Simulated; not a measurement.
# Cu_C (−1) in a 128-atom cell of C (Fd-3m), part 2 of 2

How does the lattice of C (Fd-3m) respond to Cu_C at charge −1, and which states lie at the filling edge? The model is a cell of 128 host atoms with 1 C taken out and 1 Cu put in.

Plane-wave PAW DFT, PBEsol; relaxation and single points of a defect supercell at fixed charge in a uniform background.

So far: The starting structure; Relaxing the atoms, PBEsol.

## Step 3: Single point on the relaxed structure

Level of this step: plane-wave PAW DFT, PBEsol; single point of a charged defect supercell on the structure relaxed with PBEsol; PAW set soft_1.

The relaxed structure is kept and the sampling changed to a 2×2×2 shifted mesh. This run also reports how far each state near the gap is spread, and the spin density at the nuclei.

The sampling is now a 2×2×2 shifted mesh.

File qm1_M2.point/input.yaml:

```yaml
crystal:
  checkpoint: "../qm1_M2.relax.run"
  host: checkpoint
total_charge: -1
basis:
  ecutwfc: 420
  xc_grid: 2
hamiltonian:
  xc: pbesol
  pseudopotentials: { kind: paw, paw: { folder: soft_1 }, xc_functional: pbe }
kpoints:
  mp_grid: { grid: [2, 2, 2], shift: [0.5, 0.5, 0.5] }
magnetization:
  spin_polarized: true
  initial_magnetization: 2
  spin_locking: { lock_magnetization: hard }
scf:
  occupations: { method: fermi_dirac, width: 0.01 }
  max_iter: 80
output:
  forces: true
  eigenvalues: true
  charged_corrections:
    epsilon: 5.87
    static_epsilon: 5.87
    defect_position: [0.5, 0.5, 0.5]
  eigenstates: { localisation: true }
  populations: true
  efg: {}
  band_densities: [{ bands: [v1, v1] }, { bands: [c1, c1] }]
  write_density: true
  write_potential: true
  volumetric_format: npy
checkpoint:
  read: "../qm1_M2.relax.run"
  write: "../qm1_M2.point.run"
  compress: false
  write_wavefunctions: false
  write_every: 100000
```

Started as:

```
$ dft run input.yaml --threads 4 --pin off --max-ram 15073MiB --backend cpu --events-out ev --progress --plain --runs-dir out
```

Numbers of over 12 decimals in the logs are rounded to 6 here.

Log:

```text
[...]
crystal.checkpoint: the structure is that of <dir>, a `relax` run, at its step 12: its result, under pbesol at a charge of -1 e; 128 atoms read, 0 with a starting moment; crystal.structure_sha256 for this input is
[...]
Crystal: 128 atoms, lattice volume = 718.100 Å³
Basis set: ecut = 420 eV, 14163 PW (Γ), exchange–correlation on 144×144×144 points (8 copies of the dense FFT grid, shifted against one another)
Bands: 393, of which v1, the nominal top of the filled ones, is band 264 counted from 1 (263 counted from 0)
Symmetry: 1 space group operations
[...]
k-points: 4 of 8 (time reversal used)
[...]
Stability of the state it starts from, as read at its close in the collinear treatment: not read negative (Ritz values of 1 − χ₀K, real part plus size of imaginary part, from 0.89 to 1.2, by its mixing steps under no symmetry); [...]
Starting moments: Σ|m| = 2 μB on 128 of 128 sites; this step starts from the density that it was given
[...]
iter 1 solved again at ethr=8.13e-5 eV; its pass at ethr=3.10e-3 eV (dr2=4.29e-1 eV) is discarded
[...]
SCF iter  10: F=-37890.895939 eV  HF=-37890.895939 eV  |F-HF|=4.15e-10  |Δ(HF+E_count)|=   9.55e-9  Δρ=5.60e-7 (↑2.46e-7 ↓5.60e-7)  dr2=2.24e-9  dr2_m=4.41e-10  M=2.000 μB ∫|m|=2.076 μB  ethr=1.41e-11  ⟨swp⟩=7.5  Hψ=13560  notcnv=0
SCF 1 converged in 10 iterations: F = -37890.895939 eV  dr2 = 2.24e-9
[...]
SCF converged after 10 iterations
[...]
Magnetization: 2.0000 μB (265.0000 up, 263.0000 down)
Absolute magnetization: 2.0785 μB (∫|ρ↑−ρ↓|, with the PAW one-centre terms)
[...]
Per-site moments (μB) at R_I (Å): [(-4.6941353424482487e-5, 0.634533), (0.000356575, 0.634295), (-4.999522067783167e-5, 0.634215), [... 125 left out ...]
Free energy (F): -37890.895939 eV
[...]
Internal energy: -37890.895794 eV  (E = F + TS)
E sigma→0 (E₀):  -37890.895867 eV
Entropy (-TS):   -0.000145 eV (-0.001 meV/atom)
Fermi energy:    15.686928 (↑ 16.821867, ↓ 15.686365) eV
[...]
--- Forces (eV/Å), atoms counted from 1 ---
  atom   1  C      0.03904195     0.03968244     0.03936010
  atom   2  C     -0.03829356    -0.03690179    -0.03611463
  [... 51 atoms left out ...]
  atom  54  C      0.37782678     0.23790996     0.24405652
  atom  55  C      0.03544802    -0.18700182    -0.02237022
  [... 5 atoms left out ...]
  atom  61  C      0.03455687    -0.02134333    -0.18981182
  [... 16 atoms left out ...]
  atom  78  C      0.22163580     0.42554740     0.26562221
  atom  79  C     -0.18671540     0.03771690    -0.02037288
  [... 4 atoms left out ...]
  atom  84  C      0.22711495     0.26550689     0.44076365
  atom  85  Cu    -0.26468747    -0.33193332    -0.34365915
  atom  86  C     -0.01171436    -0.01027867    -0.00724742
  [... 4 atoms left out ...]
  atom  91  C     -0.18571785    -0.01694593     0.03487599
  [... 23 atoms left out ...]
  atom 115  C     -0.01331966    -0.19456469     0.02717237
  [... 13 atoms left out ...]
  max |Σ_I F_I| component: 8.93e-6 eV/Å
--- PAW observables at the nuclei: V_zz in 10²¹ V/m², potentials from the cell's mean, atoms counted from 1 ---
  [... 106 lines on atoms farther from the defect left out ...]
  atom  54  C  V_zz =    -2.754775   η = 0.0673   by run symmetry: allowed
            electrostatic potential = -421.037986 V   contact ρ = 859.943182 e/Å³   contact ρ_s (e/Å³): all electrons +0.229938, valence +0.473222
  atom  55  C  V_zz =    -0.641348   η = 0.1747   by run symmetry: allowed
[...]
atom  61  C  V_zz =    -0.636897   η = 0.1742   by run symmetry: allowed
[...]
atom  78  C  V_zz =    -3.088101   η = 0.1009   by run symmetry: allowed
[...]
atom  79  C  V_zz =    -0.644434   η = 0.2047   by run symmetry: allowed
[...]
atom  84  C  V_zz =    -3.196414   η = 0.1066   by run symmetry: allowed
[...]
atom  85  Cu V_zz =    -8.373310   η = 0.3352   by run symmetry: allowed
[...]
atom  86  C  V_zz =    -3.945813   η = 0.0374   by run symmetry: allowed
[...]
atom  91  C  V_zz =    -0.645480   η = 0.2072   by run symmetry: allowed
[...]
atom 115  C  V_zz =    -0.648046   η = 0.1998   by run symmetry: allowed
[...]
--- Charged-cell corrections in eV (Makov–Payne, q = -1.000 e, ε = 5.870) ---
[...]
E_corr1          = +0.395605  (monopole, q²α_M/2εL)
[...]
--- Band table (eV; the first three rows and the last of 8) ---
[...]
[... further k-points left out ...]
--- Löwdin populations: 128 sites ---
  site symbol       q [e]    m [muB]
     0      C      3.9922    -0.0001
     1      C      3.9925     0.0006
  [... 51 atoms left out ...]
    53      C      4.2696     0.3534
    54      C      3.9914    -0.0047
  [... 5 atoms left out ...]
    60      C      3.9915    -0.0044
  [... 16 atoms left out ...]
    77      C      4.2899     0.3166
    78      C      3.9929    -0.0041
  [... 4 atoms left out ...]
    83      C      4.2964     0.3047
    84     Cu     17.9201     0.3185
    85      C      4.3453     0.2076
  [... 4 atoms left out ...]
    90      C      3.9932    -0.0035
  [... 23 atoms left out ...]
   114      C      3.9926    -0.0022
  [... 13 atoms left out ...]
  spilling = 0.003545 (of n_electrons = 528.000000)
--- Band densities, each state counted as filled ---
  window                                       electrons  max residual (eV)  cut levels
  bands: [v1, v1]                    1.000000 + 1.000000             2.9e-4           0
  bands: [c1, c1]                    1.000000 + 1.000000             3.0e-4           0
```

Elapsed: 5.2 min, on 4 threads of Arm Neoverse V1, shared host; peak memory 5.8 GiB.

Under PBEsol at a 2×2×2 shifted mesh the largest force component on this structure is 0.44 eV/Å, so it isn't at rest in these settings.

States next to the filling edge at the first k-point, on the run's own zero (eigenstates.tsv). The participation number counts the atoms that a state is spread over, of 128; bands count from 0.

```csv
spin,band,energy (eV),occupation,participation,largest share on,share
down,257,12.400,1.00,93.5,Cu85,0.05
down,258,12.411,1.00,89.2,Cu85,0.05
down,259,12.823,1.00,120.1,Cu85,0.02
down,260,13.287,1.00,119.3,Cu85,0.02
down,261,13.292,1.00,119.2,Cu85,0.02
down,262,15.631,1.00,6.7,Cu85,0.26
down,263,16.092,0.00,7.2,Cu85,0.26
down,264,16.103,0.00,7.4,Cu85,0.26
down,265,18.199,0.00,116.8,C126,0.01
down,266,18.207,0.00,116.2,C96,0.01
down,267,18.254,0.00,114.7,C43,0.02
up,259,12.799,1.00,119.7,Cu85,0.02
up,260,13.257,1.00,117.4,Cu85,0.02
up,261,13.261,1.00,117.0,Cu85,0.02
up,262,15.275,1.00,6.8,C86,0.27
up,263,15.562,1.00,7.6,Cu85,0.25
up,264,15.610,1.00,7.7,Cu85,0.25
up,265,18.188,0.00,117.1,C126,0.01
up,266,18.195,0.00,116.3,C96,0.01
up,267,18.242,0.00,115.2,C43,0.02
up,268,18.260,0.00,115.4,C118,0.01
up,269,18.264,0.00,115.2,C125,0.01
```

Under PBEsol at the first k-point of a 2×2×2 shifted mesh, the highest filled state is spin down, spread over 7 of 128 atoms, and the lowest empty one, 0.46 eV above it, is spin down, spread over 7 of 128 atoms.

Löwdin populations of the atoms near the centre, and their excess over far atoms of the same element, which can also hold differences between inequivalent host sites (the log counts sites from 0):

```csv
atom,distance from the centre (Å),electrons,excess
Cu85,0.06,17.920,-
C54,1.75,4.270,0.277
C84,1.76,4.296,0.304
C78,1.77,4.290,0.297
C86,1.82,4.345,0.353
C91,2.53,3.993,0.001
C61,2.53,3.992,-0.001
C79,2.53,3.993,0.000
```

The largest moments in the atoms' spheres: Cu85 0.37, C54 0.14, C78 0.12, C84 0.12, C86 0.08, C24 0.02 μB.

Contact couplings A = (2/3) μ0 ge μB gN μN ρs / (2S h), for each element's most abundant magnetic isotope:

```csv
atom,isotope,distance from the centre (Å),contact spin density (e/Å³),A (MHz)
Cu85,63Cu,0.06,-0.660,-58.0
C54,13C,1.75,0.230,19.2
C78,13C,1.77,0.175,14.6
C84,13C,1.76,0.160,13.3
C22,13C,3.89,0.112,9.3
C72,13C,3.89,0.110,9.1
C90,13C,3.89,0.108,9.0
C24,13C,3.89,0.106,8.8
C30,13C,3.89,0.106,8.8
C102,13C,3.90,0.101,8.4
```

Spin density in the ac plane at fractional y = 0.500, through the centre, with atoms of C and Cu within 0.45 Å of it.

Values in units of 1e-1 e/Å³, 13 rows by 16 columns, each cell a mean:
```
0.1 0.0 0.0 0.0 0.0 0.0 0.0 0.0 0.0 0.0 0.0 0.0 0.0 0.0 0.0 0.0
0.0 0.1 0.1 0.0 0.0 0.0 0.0 0.0 0.0 0.0 0.0 0.0 0.0 0.0 0.0 0.0
0.0 0.1 0.2 0.1 0.0 0.0 0.0 0.0 0.1 0.1 0.0 0.0 0.0 0.0 0.0 0.0
0.0 0.0 0.0 0.0 0.0 0.0 0.0 0.0 0.0 0.0 0.0 0.0 0.0 0.0 0.0 0.0
0.0 0.0 0.0 0.1 0.1 0.3 0.2 0.2 0.2 0.1 0.1 0.0 0.0 0.0 0.0 0.0
0.0 0.1 0.1 0.0 0.0 0.9 0.5 1.6 1.2 0.5 0.1 0.1 0.1 0.1 0.0 0.0
0.1 0.0 0.1 0.0 0.0 0.1 0.3 2.7 7.0 1.1 0.3 0.0 0.0 0.1 0.0 0.1
0.0 0.0 0.0 0.0 0.0 0.0 0.0 0.2 0.6 0.6 0.3 0.0 0.0 0.0 0.0 0.0
0.0 0.0 0.0 0.0 0.0 0.0 0.0 0.0 0.3 0.7 0.2 0.0 0.0 0.1 0.0 0.0
0.0 0.0 0.0 0.0 0.0 0.0 0.0 0.0 0.0 0.1 0.1 0.0 0.0 0.0 0.0 0.0
0.0 0.0 0.0 0.0 0.0 0.0 0.0 0.0 0.1 0.0 0.1 0.0 0.1 0.1 0.0 0.0
0.0 0.0 0.0 0.0 0.0 0.0 0.0 0.0 0.1 0.1 0.0 0.0 0.1 0.1 0.0 0.0
0.0 0.0 0.0 0.0 0.0 0.0 0.0 0.0 0.0 0.0 0.0 0.0 0.0 0.0 0.0 0.1
```
Columns run along a (10.1 Å), rows up along c (10.1 Å). Atoms in or near the plane, at fractional coordinates: C at (0.00, 0.00), C at (0.00, 0.25), C at (0.00, 0.50), C at (0.00, 0.75), C at (0.25, 0.00), C at (0.25, 0.25), C at (0.25, 0.50), C at (0.25, 0.75), C at (0.50, 0.00), C at (0.50, 0.25), Cu at (0.50, 0.50), C at (0.50, 0.75), C at (0.75, 0.00), C at (0.75, 0.25) and more.

Valence density in the ac plane at fractional y = 0.500, through the centre, with atoms of C and Cu within 0.45 Å of it. It is the smooth field of the valence electrons, not physical close to the nuclei.

Ten steps, logarithmic in the rise over the least value, from '0' (0 e/Å³) to '9' (48 e/Å³), each cell a mean:
```
3210012321001232100123210012
2210001221000122200012210001
1221000122100012210001221000
1222111122211112221111222111
2222222222222222222222222222
3221123322112332211233221123
3210012321001233200123210012
2210001221000122200012210001
1221001121100012210001221000
1222111222112211221111222111
2222222222124663222222222222
3221223321114897211233321123
3210012321002687410122210012
2210001221000134200012210001
1221000122100011110001221000
1222111122211112211111222111
2222222222222222222222222222
3221123322112333212233221123
3210012321001232211123210012
2210001221000122100012220001
1221000122100012210001221000
1222111122211112221111222111
2222222222222222222222222222
3221123322112332211233221123
```
Columns run along a (10.1 Å), rows up along c (10.1 Å). Atoms in or near the plane, at fractional coordinates: C at (0.00, 0.00), C at (0.00, 0.25), C at (0.00, 0.50), C at (0.00, 0.75), C at (0.25, 0.00), C at (0.25, 0.25), C at (0.25, 0.50), C at (0.25, 0.75), C at (0.50, 0.00), C at (0.50, 0.25), Cu at (0.50, 0.50), C at (0.50, 0.75), C at (0.75, 0.00), C at (0.75, 0.25) and more.

Electrostatic potential energy in the ac plane at fractional y = 0.500, through the centre, with atoms of C and Cu within 0.45 Å of it. With pseudopotentials it is smooth inside the atoms' cores, unlike the true potential.

Ten even steps from '0' (-48 eV) to '9' (14 eV), each cell a mean:
```
1279984127998412799841279984
7689999768999976899987689999
8779999877999987799998779999
8656988865698886468888646888
5766853576686346668635766763
0488850048896103888510488850
1279984137999512799841279984
7689998768999976899997689999
8779999878999998789999779999
8647988866887688778888646888
5766853577873125888634766763
0488850048984001699610388861
1279984137997200489851279984
7689998768999854599997689999
8779999877999998899999779999
8646888864699998789998646888
5766853576686467668645766853
0488850048885104778510488850
1279984127998412799841279984
6689998768999865899986689999
8779999877999987799999779999
8656888864698886479888656888
5766863576686357568635766763
0488850048885104888500488850
```
Columns run along a (10.1 Å; values clipped at the 3rd and 97th percentile), rows up along c (10.1 Å). Atoms in or near the plane, at fractional coordinates: C at (0.00, 0.00), C at (0.00, 0.25), C at (0.00, 0.50), C at (0.00, 0.75), C at (0.25, 0.00), C at (0.25, 0.25), C at (0.25, 0.50), C at (0.25, 0.75), C at (0.50, 0.00), C at (0.50, 0.25), Cu at (0.50, 0.50), C at (0.50, 0.75), C at (0.75, 0.00), C at (0.75, 0.25) and more.

## Step 4: Outcome

| Item | Value |
| --- | --- |
| charge | −1 |
| total moment | 2.00 μB, locked in the input |
| energy gained in the first finished relaxation of this state as set up | 13.87 eV, from the randomly displaced start |
| largest displacement from the ideal sites | 0.28 Å |
| neighbours of Cu85 | C 1.76, C 1.78, C 1.78, C 1.79, C 2.49, C 2.52, C 2.52, C 2.52, C 2.52, C 2.53, C 2.54, C 2.55, C 2.55 Å |
| correction by place-levels, image charge and alignment (PBEsol) | 0.19 eV |
| move of Cu85 off its site | 0.06 Å |
| highest filled state at the first k-point | spin down, spread over 7 of 128 atoms |
| lowest empty state at the first k-point | 0.46 eV above it, spin down, spread over 7 of 128 atoms |

In words: At charge −1 the cell relaxes by 13.87 eV from its start (a figure that depends in part on that start) in its first finished relaxation; after the last one (PBEsol) atoms stand up to 0.28 Å from the ideal sites; at the first k-point the highest filled state is spread over 7 of 128 atoms and the lowest empty one lies 0.46 eV above it. place-levels (PBEsol) holds charge −1 at 2 μB (lowest) and 0 μB (0.01 eV over the lowest), and puts (0/−1) at 2.01 eV above the valence top, with a gap of 4.02 eV. The energy fell by 13.869 eV from the randomly displaced start; against the sites as typed, C86 ends farthest off, by 0.28 Å, once the mean shift is taken out. Against a neutral run at the same places, place-levels reads the difference in charge as narrow (1.32 Å where it is widest against the cell, wide from 1.42 Å); the carrier so read can be that of either run. Keep in mind: PBEsol makes the gap too small and tends to spread out bound carriers; force components of up to 0.44 eV/Å remain in a run at the final settings.

[Logs are printed without paths, hosts, clocks, repeated set-up lines and the standing remarks that a program may print on its own settings, such as how far it seeks lower states.]

[Hosts, paths, dates, database ids (printed as entryN), source tags and the programs' standing remarks are cut or masked in the printed files.]

[A defect's name tells the site on which it was built; relaxed atoms can leave that site.]

[For some hosts the program warned that the k-mesh of the response run may be too coarse for force constants and the static dielectric constant; such warnings are not shown here.]
